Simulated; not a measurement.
# AlP (F-43m): Zn_Al-H, q = 0, part 2 of 2

Wanted: the geometry of Zn_Al-H at charge 0 in AlP (F-43m), and the states that it brings. We take a cell of 64 host atoms with 1 Zn put on a site of the host and 1 H added.

Plane-wave PAW DFT, PBE; relaxation and single points of a defect supercell.

So far. Step 2 (Relaxation, PBE): Neighbours of the added atoms: H65: P8 1.42, Zn57 1.96, Al34 3.02 Å.

**3. Single point on the relaxed structure**

Level of this step: plane-wave PAW DFT, PBE; single point of a neutral defect supercell on the structure relaxed with PBE.

Defect states can disperse in a cell of this size, so the energy is taken again at a 2×2×2 shifted mesh, on the relaxed structure. This run also reports how far each state near the gap is spread.

The sampling is now a 2×2×2 shifted mesh.

q0.point/input.yaml

```yaml
crystal:
  checkpoint: "../q0.relax_smeared.run"
  host: checkpoint
basis:
  ecutwfc: 420
  xc_grid: 2
hamiltonian:
  xc: pbe
kpoints:
  mp_grid: { grid: [2, 2, 2], shift: [0.5, 0.5, 0.5] }
scf:
  occupations: { method: fermi_dirac, width: 0.01 }
  max_iter: 60
output:
  forces: true
  eigenvalues: true
  charged_corrections:
    epsilon: 8.12
    static_epsilon: 10.38
    defect_position: [0.5, 0.5, 0.5]
  eigenstates: { localisation: true }
  populations: true
  band_densities: [{ bands: [v1, v1] }, { bands: [c1, c1] }]
  write_density: true
  write_potential: true
  volumetric_format: npy
  elf: true
checkpoint:
  read: "../q0.relax_smeared.run"
  write: "../q0.point.run"
  compress: false
  write_wavefunctions: false
  write_every: 100000
```

Command:

```bash
dft run input.yaml --threads 4 --pin off --max-ram 9420MiB --backend cpu --events-out ev --progress --plain --runs-dir out
```

Numbers of over 12 decimals in the logs are rounded to 6 here.

Log:

```text
[...]
crystal.checkpoint: the structure is that of <dir>, a `relax` run, at its step 10: its result, under pbe at a charge of 0 e; 65 atoms read, 0 with a starting moment; crystal.structure_sha256 for this input is
[...]
Crystal: 65 atoms, lattice volume = 1336.132 Å³
Basis set: ecut = 420 eV, 26001 PW (Γ), exchange–correlation on 150×150×150 points (8 copies of the dense FFT grid, shifted against one another)
Bands: 198, of which v1, the nominal top of the filled ones, is band 133 counted from 1 (132 counted from 0)
Symmetry: 1 space group operations
[...]
k-points: 4 of 8 (time reversal used)
[...]
iter 1 solved again at ethr=2.98e-5 eV; its pass at ethr=3.10e-3 eV (dr2=7.92e-2 eV) is discarded
[...]
SCF iter   7: F=-44218.308025 eV  HF=-44218.308025 eV  |F-HF|=2.75e-8  |Δ(HF+E_count)|=   1.06e-6  Δρ=1.64e-6  dr2=4.34e-8  ethr=3.76e-11  ⟨swp⟩=12.8  Hψ=6660  notcnv=0
SCF 1 converged in 7 iterations: F = -44218.308025 eV  dr2 = 4.34e-8
[...]
SCF converged after 7 iterations
Free energy (F): -44218.308025 eV
[...]
Internal energy: -44218.308025 eV  (E = F + TS)
E sigma→0 (E₀):  -44218.308025 eV
Fermi energy:    5.788600 eV
[...]
--- Forces (eV/Å), atoms counted from 1 ---
  atom   1  Al     0.00241841     0.00237158    -0.00186780
  atom   2  Al     0.01001617     0.00129656    -0.00206029
  [... 5 atoms left out ...]
  atom   8  P     -0.03249812    -0.03205159     0.03158150
  [... 19 atoms left out ...]
  atom  28  Al    -0.00373042    -0.00413527    -0.00271811
  [... 2 atoms left out ...]
  atom  31  P      0.00989713    -0.02711539     0.02694461
  [... 12 atoms left out ...]
  atom  44  Al     0.00237455    -0.00391762     0.00341357
  [... 1 atom left out ...]
  atom  46  P     -0.02719790    -0.02722845    -0.01073143
  [... 3 atoms left out ...]
  atom  50  Al    -0.00403955    -0.00370816    -0.00266188
  atom  51  Al     0.00233801    -0.00352869     0.00452603
  [... 1 atom left out ...]
  atom  53  P     -0.02733676     0.01007706     0.02695808
  [... 3 atoms left out ...]
  atom  57  Zn    -0.03179773    -0.03223357     0.03399856
  [... 7 atoms left out ...]
  atom  65  H      0.09467042     0.09483254    -0.09486951
  max |Σ_I F_I| component: 5.25e-6 eV/Å
--- Band table (eV) ---
[...]
[... further k-points left out ...]
--- Löwdin populations: 65 sites ---
  site symbol       q [e]
     0     Al      2.6029
     1     Al      2.6030
  [... 5 atoms left out ...]
     7      P      5.1151
  [... 19 atoms left out ...]
    27     Al      2.6065
  [... 2 atoms left out ...]
    30      P      5.5710
  [... 12 atoms left out ...]
    43     Al      2.6065
  [... 1 atom left out ...]
    45      P      5.5709
  [... 3 atoms left out ...]
    49     Al      2.6065
    50     Al      2.6065
  [... 1 atom left out ...]
    52      P      5.5710
  [... 3 atoms left out ...]
    56     Zn     10.7699
  [... 7 atoms left out ...]
    64      H      1.0633
  spilling = 0.007707 (of n_electrons = 266.000000)
--- Band densities, each state counted as filled ---
  window                                       electrons  max residual (eV)  cut levels
  bands: [v1, v1]                               2.000000             1.0e-9           1
  bands: [c1, c1]                               2.000000             7.2e-5           0
```

Run time: 96 s. Hardware: 4 threads of Arm Neoverse V1, shared host; peak memory 4.6 GiB.

In the SCF lines HF is the Harris–Foulkes energy and dr2 the Hartree energy of the density residual, in eV; the loop may stop once dr2 is under the threshold and the program's other checks hold. Hψ counts applications of the Hamiltonian.

Under PBE at a 2×2×2 shifted mesh the largest force component on this structure is 0.09 eV/Å.

States next to the filling edge at the first k-point, on the run's own zero (eigenstates.tsv). The participation number counts the atoms that a state is spread over, of 65; bands count from 0.

| spin | band | energy (eV) | occupation | participation | largest share on | share |
| --- | --- | --- | --- | --- | --- | --- |
| both | 127 | 4.243 | 2.00 | 40.5 | P39 | 0.07 |
| both | 128 | 4.384 | 2.00 | 44.9 | P29 | 0.03 |
| both | 129 | 4.461 | 2.00 | 38.6 | P31 | 0.06 |
| both | 130 | 4.461 | 2.00 | 38.6 | P46 | 0.07 |
| both | 131 | 4.745 | 2.00 | 37.9 | P31 | 0.07 |
| both | 132 | 4.745 | 2.00 | 37.9 | P46 | 0.08 |
| both | 133 | 6.827 | 0.00 | 59.8 | Zn57 | 0.04 |
| both | 134 | 6.964 | 0.00 | 60.6 | Al3 | 0.03 |
| both | 135 | 6.964 | 0.00 | 60.6 | Al2 | 0.02 |
| both | 136 | 7.477 | 0.00 | 44.0 | P8 | 0.07 |
| both | 137 | 7.612 | 0.00 | 60.0 | Al59 | 0.03 |

Under PBE at the first k-point of a 2×2×2 shifted mesh, the highest filled state is spread over 38 of 65 atoms, and the lowest empty one, 2.08 eV above it, is spread over 60 of 65 atoms.

Löwdin populations of the atoms near the centre, and their excess over far atoms of the same element, which can also hold differences between inequivalent host sites (the log counts sites from 0):

| atom | distance from the centre (Å) | electrons | excess |
| --- | --- | --- | --- |
| Zn57 | 0.63 | 10.770 | - |
| H65 | 1.33 | 1.063 | - |
| P53 | 2.45 | 5.571 | 0.232 |
| P46 | 2.46 | 5.571 | 0.232 |
| P31 | 2.46 | 5.571 | 0.232 |
| P8 | 2.75 | 5.115 | -0.224 |
| Al51 | 3.89 | 2.606 | 0.003 |
| Al50 | 3.89 | 2.606 | 0.003 |

Smooth density of the highest filled band in the ac plane at fractional y = 0.500, through the centre, with atoms of Al and Zn within 0.45 Å of it.

Ten steps, logarithmic in the rise over the least value, from '0' (0.00 × 1e-2 Å⁻³) to '9' (1.44 × 1e-2 Å⁻³), each cell a mean:
```
1344310000111110133221000111211
4555432112333210234432112332112
3444554323454320134444224555311
1234565444554320023454335666420
0013565434443210002344325665420
0012343112331000000133212443210
0001121125553211122111112332100
0123222346665543455532124554321
1344432245666666677763123455432
2445432113567778877764201234443
2344321012456678997764200012332
0122110001345543898753100001110
1233210000122321477753100111110
2344432000110124577764211233221
1344443112221024567765422444421
0123443223332112455666533455421
0012343223432001233456533444310
0001232012221000011344211343100
0000110012322100001122113554210
1122100133443320123322235665421
2344310123444431234432134555432
4555421012344432345442112334554
3455421000123431244431000124554
1243210000012210123210000013431
```
Columns run along a (11.0 Å), rows up along c (11.0 Å). Atoms in or near the plane, at fractional coordinates: Al at (0.00, 0.00), Al at (0.24, 0.24), Al at (0.00, 0.50), Al at (0.25, 0.75), Al at (0.50, 0.00), Al at (0.75, 0.25), Zn at (0.53, 0.53), Al at (0.75, 0.75).

Smooth density of the lowest empty band in the ac plane at fractional y = 0.500, through the centre, with atoms of Al and Zn within 0.45 Å of it.

Values in units of 1e-3 Å⁻³, 13 rows by 16 columns, each cell a mean:
```
0.8 0.7 0.4 0.4 0.4 0.4 0.6 0.6 0.8 0.7 0.4 0.4 0.4 0.5 0.6 0.7
1.1 1.0 1.0 1.0 0.6 0.2 0.2 0.6 1.1 1.1 1.2 1.3 0.7 0.3 0.2 0.6
0.5 0.4 0.6 0.8 0.5 0.5 0.4 0.4 0.4 0.5 0.7 1.0 0.6 0.6 0.4 0.4
0.6 1.4 2.8 2.1 0.5 1.0 0.8 0.3 0.7 1.8 3.1 2.1 0.6 1.5 0.9 0.4
1.6 3.6 4.7 3.4 0.9 0.8 1.1 0.3 1.8 5.4 6.5 3.7 0.8 1.0 1.0 0.4
2.4 4.2 2.8 1.3 0.4 0.9 2.3 2.3 2.0 4.3 4.4 1.8 0.4 0.8 1.2 0.7
0.6 1.2 0.6 0.4 0.3 0.7 3.2 7.4 4.4 1.2 0.7 0.4 0.4 0.6 1.0 0.6
1.3 1.0 0.8 0.8 0.6 0.3 1.2 3.8 4.0 1.9 0.8 0.6 0.5 0.3 0.3 0.7
0.7 0.8 1.0 1.3 1.1 0.6 0.3 0.6 0.9 0.9 0.8 1.0 0.7 0.3 0.3 0.5
0.4 0.6 1.3 0.7 0.6 1.2 0.7 0.4 0.4 0.6 1.4 0.8 0.4 0.9 0.6 0.4
0.9 2.5 4.6 3.3 0.8 1.2 1.0 0.3 0.8 2.4 4.3 3.4 0.8 1.0 0.8 0.3
2.3 4.2 4.1 2.4 0.6 0.8 1.1 0.5 2.2 4.3 4.1 2.2 0.6 0.7 1.0 0.5
1.3 2.8 1.6 0.7 0.4 0.7 1.3 0.7 1.3 3.0 1.7 0.7 0.4 0.7 1.3 0.7
```
Columns run along a (11.0 Å), rows up along c (11.0 Å). Atoms in or near the plane, at fractional coordinates: Al at (0.00, 0.00), Al at (0.24, 0.24), Al at (0.00, 0.50), Al at (0.25, 0.75), Al at (0.50, 0.00), Al at (0.75, 0.25), Zn at (0.53, 0.53), Al at (0.75, 0.75).

Valence density in the ac plane at fractional y = 0.500, through the centre, with atoms of Al and Zn within 0.45 Å of it. It is the smooth field of the valence electrons, not physical close to the nuclei.

Ten steps, logarithmic in the rise over the least value, from '0' (0.02 × 1e0 e/Å³) to '9' (6.00 × 1e0 e/Å³), each cell a mean:
```
1222110000112221122210000012221
2232211001122322233221101122332
2222222112222222222222111222222
1122232222322211112223222322211
0012232222322100011223222322110
0001222112221000001122111222100
0011222112221100001222211222100
0112233223322111112223222322110
1222222222222222233322222222221
2232221111122234654322111122222
2232210000112247996321000112332
1122110000001247996321000012221
1222110000001234554210000012221
2232211000012222222211101122332
2222222111111111112222111222222
1122222222211100011222222322211
0012232222221000001223222322110
0001221112221000001122111222100
0011222112221000001222211222100
0112233223322110011223222322110
1222222222222221122222222222221
2222221111222222222221111122222
2232210000122322223211000112332
1122110000112211122210000012221
```
Columns run along a (11.0 Å), rows up along c (11.0 Å). Atoms in or near the plane, at fractional coordinates: Al at (0.00, 0.00), Al at (0.24, 0.24), Al at (0.00, 0.50), Al at (0.25, 0.75), Al at (0.50, 0.00), Al at (0.75, 0.25), Zn at (0.53, 0.53), Al at (0.75, 0.75).

**4. What came out**

```yaml
charge: 0
total_moment: none, the run has no spin polarisation
energy_gained_in_the_first_finished_relaxation_of_this_state_as_set_up: 8.40 eV, from the start as set up
largest_displacement_from_the_places_given_at_the_start: 0.63 Å
atoms_nearest_to_the_centre: Zn 0.63, H 1.33, P 2.45, P 2.46, P 2.46, P 2.75 Å
highest_filled_state_at_the_first_k_point: spread over 38 of 65 atoms
lowest_empty_state_at_the_first_k_point: 2.08 eV above it, spread over 60 of 65 atoms
```

In words: At charge 0 the cell relaxes by 8.40 eV from its start (a figure that depends in part on that start) in its first finished relaxation; after the last one (PBE) atoms stand up to 0.63 Å from the places given at the start; at the first k-point the highest filled state is spread over 38 of 65 atoms and the lowest empty one lies 2.08 eV above it. place-levels (PBE) holds charge 0 at 0 μB. The energy fell by 8.398 eV from the randomly displaced start; against the sites as typed, Zn57 ends farthest off, by 0.63 Å, once the mean shift is taken out. Keep in mind: PBE makes the gap too small and tends to spread out bound carriers.

[Logs are printed without paths, hosts, clocks, repeated set-up lines and the standing remarks that a program may print on its own settings, such as how far it seeks lower states.]

[Hosts, paths, dates, database ids (printed as entryN), source tags and the programs' standing remarks are cut or masked in the printed files.]

[A defect's name tells the site on which it was built; relaxed atoms can leave that site.]

[For some hosts the program warned that the k-mesh of the response run may be too coarse for force constants and the static dielectric constant; such warnings are not shown here.]
